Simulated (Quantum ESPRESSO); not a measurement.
# MgO (Periclase): interpolated phonons against the q mesh, part 2 of 4

How many wavevectors do the phonons of MgO (Periclase) need?

Quantum ESPRESSO 7.5; DFT LDA, scalar-relativistic, plane waves, PseudoDojo norm-conserving pseudopotentials.

So far. Step 2 (A probe with smearing): A gap of 4.7 eV opens on this mesh, so the crystal is taken as an insulator; the start stands at -6.5 GPa. Step 4 (Self-consistent run for the response): The cell stands at -0.064 GPa, close enough for phonons. The relaxed cell has a = 4.160 Å (conventional setting).

The database entry behind the starting cell differs from later determinations by our own check (about 0.1 % long), so it need not match the best structure at ambient conditions.

### Step 5. Phonons on a q mesh

Linear response treats each wavevector in the unit cell, with no supercell; the 4×4×4 mesh fixes the range of the force constants to be had.

ph.in reads:

```
phonons
 &inputph
    prefix='x',
    outdir='./tmp',
    fildyn='x.dyn',
    tr2_ph=1.0d-18,
    epsil=.true.,
    ldisp=.true.,
    nq1=4,
    nq2=4,
    nq3=4,
 /
```

The run is started by

```console
$ OMP_NUM_THREADS=1 mpirun -n 4 ph.x -nk 4 -in ph.in > ph.out
```

Numbers of over 12 decimals in the logs are rounded to 6 here.

Output:

```text
[banners, grids, parts of the stress and lines that vanish by symmetry left out]
[banner, memory and clock lines left out]
Program PHONON v.7.5

[...]
Exchange-correlation= PW
                           (   1   4   0   0   0   0   0)
[...]
(   8 q-points):
[...]
kinetic-energy cut-off    =      84.0000  Ry
     charge density cut-off    =     336.0000  Ry
     convergence threshold     =      1.0E-18
[...]
Exchange-correlation= PW
                           (   1   4   0   0   0   0   0)
[...]
q = (   0.0000000   0.0000000   0.0000000 )
     49 Sym.Ops. (with q -> -q+G )
     G cutoff =  526.0558  (  12627 G-vectors)     FFT grid: ( 36, 36, 36)
     number of k points=    72
[...]
Mode symmetry, O_h (m-3m)  point group:
[...]
Dielectric constant
[...]
End of electric fields calculation
          Dielectric constant in cartesian axis
          (       3.171331095       0.000000000      -0.000000000 )
          (      -0.000000000       3.171331095       0.000000000 )
          (      -0.000000000       0.000000000       3.171331095 )
          Effective charges (d Force / dE) in cartesian axis without acoustic sum rule applied (asr)
           atom    1  Mg    Mean Z*:        1.97186
      Ex  (        1.97186       -0.00000       -0.00000 )
      Ey  (       -0.00000        1.97186        0.00000 )
      Ez  (       -0.00000        0.00000        1.97186 )
           atom    2  O     Mean Z*:       -1.97159
      Ex  (       -1.97159        0.00000        0.00000 )
      Ey  (        0.00000       -1.97159       -0.00000 )
      Ez  (        0.00000       -0.00000       -1.97159 )
          Effective charges Sum: Mean:        0.00027
[...]
Effective charges (d Force / dE) in cartesian axis with asr applied:
           atom    1  Mg    Mean Z*:        1.97173
[...]
atom    2  O     Mean Z*:       -1.97173
[...]
Representation #   1 modes #   1   2   3
[...]
End of self-consistent calculation
     Convergence has been achieved
     Representation #   2 modes #   4   5   6
[...]
End of self-consistent calculation
     Convergence has been achieved
[...]
Dielectric constant in cartesian axis
          (       3.171331095       0.000000000      -0.000000000 )
          (      -0.000000000       3.171331095       0.000000000 )
          (      -0.000000000       0.000000000       3.171331095 )
          Effective charges (d Force / dE) in cartesian axis without acoustic sum rule applied (asr)
           atom    1  Mg    Mean Z*:        1.97186
      Ex  (        1.97186       -0.00000       -0.00000 )
      Ey  (       -0.00000        1.97186        0.00000 )
      Ez  (       -0.00000        0.00000        1.97186 )
           atom    2  O     Mean Z*:       -1.97159
      Ex  (       -1.97159        0.00000        0.00000 )
      Ey  (        0.00000       -1.97159       -0.00000 )
      Ez  (        0.00000       -0.00000       -1.97159 )
          Effective charges Sum: Mean:        0.00027
[...]
Effective charges (d Force / dE) in cartesian axis with asr applied:
           atom    1  Mg    Mean Z*:        1.97173
[...]
atom    2  O     Mean Z*:       -1.97173
[...]
Effective charges (d P / du) in cartesian axis
[...]
q = (    0.000000000   0.000000000   0.000000000 )
[...]
freq (    1) =       0.084185 [THz] =       2.808104 [cm-1]
     freq (    2) =       0.084185 [THz] =       2.808104 [cm-1]
     freq (    3) =       0.084185 [THz] =       2.808104 [cm-1]
     freq (    4) =      12.266595 [THz] =     409.169564 [cm-1]
     freq (    5) =      12.266595 [THz] =     409.169564 [cm-1]
     freq (    6) =      12.266595 [THz] =     409.169564 [cm-1]
[...]
Mode symmetry, O_h (m-3m)  point group:
     freq (   1-   3) =          2.8  [cm-1]   --> T_1u G_15  G_4- I
     freq (   4-   6) =        409.2  [cm-1]   --> T_1u G_15  G_4- I
[...]
Mode symmetry, C_3v (3m)   point group:
[...]
Representation #   1 mode #   1
[...]
End of self-consistent calculation
     Convergence has been achieved
     Representation #   2 mode #   2
[...]
End of self-consistent calculation
     Convergence has been achieved
     Representation #   3 modes #   3   4
[...]
Convergence has been achieved
     Representation #   4 modes #   5   6
[...]
Convergence has been achieved
[...]
q = (   -0.250000000   0.250000000  -0.250000000 )
[...]
freq (    1) =       5.628065 [THz] =     187.732026 [cm-1]
     freq (    2) =       5.628065 [THz] =     187.732026 [cm-1]
     freq (    3) =       9.886528 [THz] =     329.779071 [cm-1]
     freq (    4) =      11.952905 [THz] =     398.705994 [cm-1]
     freq (    5) =      11.952905 [THz] =     398.705994 [cm-1]
     freq (    6) =      20.470411 [THz] =     682.819426 [cm-1]
[...]
Mode symmetry, C_3v (3m)   point group:
     freq (   1-   2) =        187.7  [cm-1]   --> E    L_3
     freq (   3-   3) =        329.8  [cm-1]   --> A_1  L_1
     freq (   4-   5) =        398.7  [cm-1]   --> E    L_3
     freq (   6-   6) =        682.8  [cm-1]   --> A_1  L_1
[...]
Mode symmetry, D_3d (-3m)  point group:
[...]
Representation #   1 mode #   1
[...]
Convergence has been achieved
     Representation #   2 modes #   2   3
[...]
Convergence has been achieved
     Representation #   3 mode #   4
[...]
Convergence has been achieved
     Representation #   4 modes #   5   6
[...]
Convergence has been achieved
[...]
q = (    0.500000000  -0.500000000   0.500000000 )
[...]
freq (    1) =       8.536807 [THz] =     284.757226 [cm-1]
     freq (    2) =       8.536807 [THz] =     284.757226 [cm-1]
[...]
Mode symmetry, D_3d (-3m)  point group:
     freq (   1-   2) =        284.8  [cm-1]   --> E_u  L_3'
     freq (   3-   4) =        370.7  [cm-1]   --> E_g  L_3
     freq (   5-   5) =        551.7  [cm-1]   --> A_2u L_2'
     freq (   6-   6) =        576.3  [cm-1]   --> A_1g L_1
[...]
Mode symmetry, C_4v (4mm)  point group:
[...]
Convergence has been achieved
[...]
Convergence has been achieved
[...]
Convergence has been achieved
[...]
Convergence has been achieved
[...]
q = (    0.000000000   0.500000000   0.000000000 )
[...]
Mode symmetry, C_4v (4mm)  point group:
     freq (   1-   2) =        218.8  [cm-1]   --> E    G_5 D_5
     freq (   3-   3) =        335.4  [cm-1]   --> A_1  G_1 D_1
     freq (   4-   5) =        433.0  [cm-1]   --> E    G_5 D_5
     freq (   6-   6) =        626.5  [cm-1]   --> A_1  G_1 D_1
[...]
Mode symmetry, C_s (m)     point group:
[...]
q = (    0.750000000  -0.250000000   0.750000000 )
[...]
Mode symmetry, C_s (m)     point group:
     freq (   1-   1) =        285.2  [cm-1]   --> A''
     freq (   2-   2) =        336.2  [cm-1]   --> A'
     freq (   3-   3) =        421.0  [cm-1]   --> A''
     freq (   4-   4) =        447.1  [cm-1]   --> A'
     freq (   5-   5) =        455.0  [cm-1]   --> A'
     freq (   6-   6) =        561.8  [cm-1]   --> A'
[...]
Mode symmetry, C_2v (mm2)  point group:
[...]
q = (    0.500000000   0.000000000   0.500000000 )
[...]
Mode symmetry, C_2v (mm2)  point group:
     freq (   1-   1) =        275.3  [cm-1]   --> B_1  D_3  S_3
     freq (   2-   2) =        324.3  [cm-1]   --> B_2  D_4  S_4
     freq (   3-   3) =        379.9  [cm-1]   --> B_1  D_3  S_3
     freq (   4-   4) =        419.8  [cm-1]   --> A_1  D_1  S_1
     freq (   5-   5) =        469.2  [cm-1]   --> B_2  D_4  S_4
     freq (   6-   6) =        593.2  [cm-1]   --> A_1  D_1  S_1
[...]
Mode symmetry, D_4h(4/mmm) point group:
[...]
Convergence has been achieved
[...]
Convergence has been achieved
[...]
Convergence has been achieved
[...]
Convergence has been achieved
[...]
q = (    0.000000000  -1.000000000   0.000000000 )
[...]
freq (    5) =      13.726795 [THz] =     457.876589 [cm-1]
     freq (    6) =      16.607312 [THz] =     553.960306 [cm-1]
[...]
Mode symmetry, D_4h(4/mmm) point group:
     freq (   1-   2) =        292.6  [cm-1]   --> E_u  X_5' M_5'
     freq (   3-   3) =        433.5  [cm-1]   --> A_2u X_4' M_4'
     freq (   4-   5) =        457.9  [cm-1]   --> E_u  X_5' M_5'
     freq (   6-   6) =        554.0  [cm-1]   --> A_2u X_4' M_4'
[...]
Mode symmetry, D_2d (-42m) point group:
[...]
Representation #   1 mode #   1
[...]
Convergence has been achieved
     Representation #   2 mode #   2
[...]
Convergence has been achieved
     Representation #   3 modes #   3   4
[...]
End of self-consistent calculation
     Convergence has been achieved
     Representation #   4 modes #   5   6
[...]
End of self-consistent calculation
     Convergence has been achieved
[...]
q = (   -0.500000000  -1.000000000   0.000000000 )
[...]
freq (    1) =      10.593885 [THz] =     353.373954 [cm-1]
     freq (    2) =      11.472027 [THz] =     382.665629 [cm-1]
     freq (    3) =      11.472027 [THz] =     382.665629 [cm-1]
     freq (    4) =      13.475595 [THz] =     449.497465 [cm-1]
     freq (    5) =      15.195243 [THz] =     506.858747 [cm-1]
     freq (    6) =      15.195243 [THz] =     506.858747 [cm-1]
[...]
Mode symmetry, D_2d (-42m) point group:
     freq (   1-   1) =        353.4  [cm-1]   --> B_2  X_3  W_2
     freq (   2-   3) =        382.7  [cm-1]   --> E    X_5  W_3
     freq (   4-   4) =        449.5  [cm-1]   --> A_1  X_1  W_1
     freq (   5-   6) =        506.9  [cm-1]   --> E    X_5  W_3
```

It took 61 min on 4 MPI ranks of Arm Neoverse V1, shared host; 4.1 h of CPU time.

Numbers from this step:

- miss of the charge sum rule: 2.70e-4 e
- largest acoustic frequency at the zone centre before the sum rule: 2.81 cm⁻¹
- highest optical zone-centre mode (no LO-TO term): 409.2 cm⁻¹
- lowest optical zone-centre mode: 409.2 cm⁻¹
- mean high-frequency dielectric constant: 3.171
- largest Born charge in size (third of the trace): 1.972 e
- lowest mode on the q mesh (acoustic ones at the zone centre apart): 187.7 cm⁻¹

Frequencies (cm⁻¹) at each irreducible wavevector; negative means imaginary. Frequencies by wavevector:

| q (fractions) | star | mode 1 | mode 2 | mode 3 | mode 4 | mode 5 | mode 6 |
| --- | --- | --- | --- | --- | --- | --- | --- |
| 0 0 0 | 1 | 2.81 | 2.81 | 2.81 | 409.2 | 409.2 | 409.2 |
| 0 0 0.25 | 8 | 187.7 | 187.7 | 329.8 | 398.7 | 398.7 | 682.8 |
| 0 0 -0.5 | 4 | 284.8 | 284.8 | 370.7 | 370.7 | 551.7 | 576.2 |
| 0 0.25 0.25 | 6 | 218.8 | 218.8 | 335.4 | 433 | 433 | 626.5 |
| 0 0.25 -0.5 | 24 | 285.2 | 336.2 | 421 | 447.1 | 455 | 561.8 |
| 0 0.25 -0.25 | 12 | 275.3 | 324.3 | 379.9 | 419.8 | 469.2 | 593.2 |
| 0 -0.5 -0.5 | 3 | 292.6 | 292.6 | 433.5 | 457.9 | 457.9 | 554 |
| 0.25 -0.5 -0.25 | 6 | 353.4 | 382.7 | 382.7 | 449.5 | 506.9 | 506.9 |

Born charge (rows field, columns displacement), before the sum rule (e), principal values of the symmetric part by kind of site:

| atom | atoms with these values | low | middle | high | mean |
| --- | --- | --- | --- | --- | --- |
| Mg1 | 1 | 1.97 | 1.97 | 1.97 | 1.97 |
| O2 | 1 | -1.97 | -1.97 | -1.97 | -1.97 |

In full for Mg1:

```
1.97 0.00 0.00
0.00 1.97 0.00
0.00 0.00 1.97
```

High-frequency dielectric tensor:

```
3.17 0.00 0.00
0.00 3.17 0.00
0.00 0.00 3.17
```

The acoustic modes at Γ come out as far as 2.8 cm⁻¹ from zero, where they should vanish, a small numerical error; the Born charges miss their sum rule by 2.7e-4 e, which is good.

### Step 6. Fourier transform to real space

The dynamical matrices of the mesh are Fourier-transformed to force constants in real space, after the long-range dipole part is taken out.

q2r.in reads:

```
 &input
    fildyn='x.dyn',
    zasr='crystal',
    flfrc='x.fc',
 /
```

The run is started by

```console
$ q2r.x < q2r.in > q2r.out
```

Output:

```text
[banners, grids, parts of the stress and lines that vanish by symmetry left out]
[banner, memory and clock lines left out]
Program Q2R v.7.5

  reading grid info from file x.dyn0

  reading force constants from file x.dyn1
 macroscopic fields = T
   3.17133  -0.00000  -0.00000
   0.00000   3.17133   0.00000
[...]
na=            1
[...]
na=            2
[...]
0.00000  -1.97159  -0.00000
   0.00000  -0.00000  -1.97159
  Norm of the difference between old and new effective charges:    0.000334038
  alpha Ewald:    1.565642
  nqs=            1
 q=   0.00000000  0.00000000  0.00000000
  reading force constants from file x.dyn2
  alpha Ewald:    1.565642
  nqs=            8
 q=  -0.25000000  0.25000000 -0.25000000
[...]
reading force constants from file x.dyn7
  alpha Ewald:    1.565642
  nqs=            3
[...]
reading force constants from file x.dyn8
  alpha Ewald:    1.565642
  nqs=            6
[...]
q=  -1.00000000 -0.50000000  0.00000000
 q=   0.00000000 -0.50000000 -1.00000000

      q-space grid ok, #points =   64

      fft-check success (sum of imaginary terms < 10^-12)
```

Wall time 0.48 s (1 thread).

### Step 7. Interpolated phonon bands

From the force constants any wavevector is cheap; points of the mesh come back as solved, but for the sum rule and, in polar crystals, the LO-TO term at Γ; the rest is interpolation.

matdyn.in reads:

```
 &input
    asr='crystal',
    flfrc='x.fc',
    flfrq='x.freq',
    flvec='x.modes',
    q_in_band_form=.true.,
    q_in_cryst_coord=.true.,
 /
8
  0.0000000   0.0000000   0.0000000  12  ! GAMMA
  0.0000000   0.5000000   0.5000000  12  ! X
  0.0000000   0.6250000   0.3750000   1  ! U
 -0.3750000   0.3750000   0.0000000  12  ! K
  0.0000000   0.0000000   0.0000000  12  ! GAMMA
  0.0000000   0.5000000   0.0000000  12  ! L
 -0.2500000   0.5000000   0.2500000  12  ! W
  0.0000000   0.5000000   0.5000000   1  ! X
```

The run is started by

```console
$ matdyn.x -in matdyn.in > matdyn.out
```

Output:

```text
[banner, memory and clock lines left out]
Program MATDYN v.7.5

 mass for atomic type   1 not given; uses mass from file x.fc
 mass for atomic type   2 not given; uses mass from file x.fc
 Norm of the difference between old and new effective charges:    4.38e-18

 Norm of the difference between old and new force-constants:   4.03709e-06
```

Elapsed: 0.49 s, on 1 thread.

Numbers from this step:

- lowest frequency on the path: 0 cm⁻¹

Matdyn.x, sum rule crystal. Phonon branches along the path, in cm⁻¹:

| point | branch 1 | branch 2 | branch 3 | branch 4 | branch 5 | branch 6 |
| --- | --- | --- | --- | --- | --- | --- |
| Γ | 0 | 0 | 0 | 409 | 409 | 717 |
| halfway | 219 | 219 | 335 | 433 | 433 | 626 |
| X | 293 | 293 | 434 | 458 | 458 | 554 |
| halfway | 295 | 325 | 427 | 450 | 471 | 548 |
| U | 300 | 392 | 408 | 426 | 498 | 529 |
| jump to K | 300 | 392 | 408 | 426 | 498 | 529 |
| halfway | 222 | 259 | 357 | 383 | 443 | 646 |
| Γ | 0 | 0 | 0 | 409 | 409 | 717 |
| halfway | 188 | 188 | 330 | 399 | 399 | 683 |
| L | 285 | 285 | 371 | 371 | 552 | 576 |
| halfway | 302 | 336 | 401 | 449 | 486 | 552 |
| W | 353 | 383 | 383 | 450 | 507 | 507 |
| halfway | 322 | 326 | 421 | 455 | 471 | 541 |
| X | 293 | 293 | 434 | 458 | 458 | 554 |

The phonon branches as a text plot (rows in cm⁻¹):

```
    702 |****                      *********
    673 |    *                   **         **
    643 |     *                 *             **
    613 |      **              *                *
    583 |        *            *                  ****
    553 |         *******    *                   *** **       ***
    523 |                ****                       *  *** ***
    493 |               **  **                  *    ********
    463 |         ******      **               *      *   *******
    433 |    ****************** ****          *      * ***    ***
    404 |****    *       ****  *  *************     ***  * ***
    374 |       *        *  ******           * ******  *****
    344 |      *        *    *  *           *         *  *****
    314 |             ** **** *  *                  *****     **
    284 |     *   *******    ***           *    ******          *
    254 |    *  **             ** *            *
    224 |      *                **        *  **
    194 |   * *                  * *        *
    164 |    *                    *      * *
    135 |  **                      **     *
    105 |                          **   **
     75 | **                        *** *
     45 | *                          **
     15 |*                             *
         Γ           X  U|K            Γ         L        W     X
```

All branches are real along the path.

### Step 8. Density of states

Sums over the zone need many more wavevectors than were solved, so the interpolation is sampled on a dense mesh.

matdyn.in reads:

```
 &input
    asr='crystal',
    flfrc='x.fc',
    dos=.true.,
    fldos='x.dos',
    nk1=19,
    nk2=19,
    nk3=19,
    deltaE=1.0,
 /
```

The run is started by

```console
$ matdyn.x -in matdyn.in > matdyn.out
```

Output:

```text
[banner, memory and clock lines left out]
Program MATDYN v.7.5

 mass for atomic type   1 not given; uses mass from file x.fc
 mass for atomic type   2 not given; uses mass from file x.fc
 Norm of the difference between old and new effective charges:    4.38e-18

 Norm of the difference between old and new force-constants:   4.03709e-06
```

It took 12 s on 1 thread.

This step gave:

```yaml
share_of_modes_beyond_3i_cm_minus1_on_the_dense_interpolated_mesh: 0
zero_point_energy_per_atom: 75.19 meV
heat_capacity_at_300_k: 18.27 J/(mol atoms K)
vibrational_entropy_at_300_k: 13.32 J/(mol atoms K)
```

The phonon density of states has structure finer than the step of the table below, so its rows give means over 20 cm⁻¹, whole bins alone (the curve runs from 0 to 716 cm⁻¹). Peaks (cm⁻¹: height): total 300.0: 0.0259, 420.0: 0.0378, 440.0: 0.0353, 552.0: 0.0125; Mg 300.0: 0.0233, 424.0: 0.0188; O 416.0: 0.0211, 440.0: 0.0210, 552.0: 0.0120.

Tetrahedra. The phonon density of states by wavenumber; means over each step; values in 1/cm⁻¹/cell:

| wavenumber (cm⁻¹) | total | Mg | O |
| --- | --- | --- | --- |
| 20 | 1.0e-5 | 6.0e-6 | 4.0e-6 |
| 40 | 5.3e-5 | 3.1e-5 | 2.1e-5 |
| 60 | 1.8e-4 | 1.1e-4 | 7.2e-5 |
| 80 | 3.8e-4 | 2.3e-4 | 1.5e-4 |
| 100 | 6.1e-4 | 3.8e-4 | 2.3e-4 |
| 120 | 9.5e-4 | 5.9e-4 | 3.5e-4 |
| 140 | 0.00137 | 8.7e-4 | 5.0e-4 |
| 160 | 0.00193 | 0.00126 | 6.7e-4 |
| 180 | 0.00265 | 0.00177 | 8.7e-4 |
| 200 | 0.00362 | 0.00250 | 0.00111 |
| 220 | 0.00493 | 0.00355 | 0.00137 |
| 240 | 0.00681 | 0.00515 | 0.00165 |
| 260 | 0.00985 | 0.00791 | 0.00195 |
| 280 | 0.0170 | 0.0147 | 0.00225 |
| 300 | 0.0231 | 0.0208 | 0.00236 |
| 320 | 0.0136 | 0.0122 | 0.00138 |
| 340 | 0.00988 | 0.00882 | 0.00106 |
| 360 | 0.00831 | 0.00720 | 0.00111 |
| 380 | 0.0161 | 0.00572 | 0.0104 |
| 400 | 0.0251 | 0.00711 | 0.0180 |
| 420 | 0.0345 | 0.0160 | 0.0184 |
| 440 | 0.0315 | 0.0128 | 0.0187 |
| 460 | 0.0153 | 0.00409 | 0.0112 |
| 480 | 0.0136 | 0.00352 | 0.0101 |
| 500 | 0.00698 | 0.00200 | 0.00498 |
| 520 | 0.00434 | 0.00108 | 0.00326 |
| 540 | 0.0100 | 5.7e-4 | 0.00945 |
| 560 | 0.00983 | 8.0e-4 | 0.00903 |
| 580 | 0.00726 | 0.00132 | 0.00595 |
| 600 | 0.00531 | 0.00144 | 0.00387 |
| 620 | 0.00432 | 0.00140 | 0.00291 |
| 640 | 0.00361 | 0.00129 | 0.00232 |
| 660 | 0.00297 | 0.00112 | 0.00185 |
| 680 | 0.00230 | 9.0e-4 | 0.00140 |
| 700 | 0.00147 | 5.8e-4 | 8.9e-4 |

Harmonic thermodynamic functions per atom, summed over the density of states scaled to three modes an atom; melting is ignored. Thermodynamic functions:

| T (K) | F_vib (meV/atom) | S (J/mol-atom/K) | C_V (J/mol-atom/K) |
| --- | --- | --- | --- |
| 0 | 75.19 | 0 | 0 |
| 50 | 75.18 | 0.106 | 0.395 |
| 100 | 74.9 | 1.225 | 3.809 |
| 200 | 70.92 | 6.899 | 13.13 |
| 300 | 60.4 | 13.32 | 18.27 |
| 400 | 43.59 | 18.96 | 20.81 |
| 500 | 21.38 | 23.77 | 22.17 |
| 600 | -5.44 | 27.89 | 22.96 |
| 700 | -36.24 | 31.47 | 23.46 |
| 800 | -70.52 | 34.62 | 23.8 |
| 900 | -107.9 | 37.44 | 24.03 |
| 1000 | -148 | 39.98 | 24.2 |

At 300 K the heat capacity has reached 73 % of the Dulong-Petit value.

[end of part 2 of 4]

[Host names and launcher messages were left out of these logs when they were recorded.]

[Logs are printed without paths, hosts, clocks, repeated set-up lines and the standing remarks that a program may print on its own settings, such as how far it seeks lower states.]

[Hosts, paths, dates, database ids (printed as entryN), source tags and the programs' standing remarks are cut or masked in the printed files.]
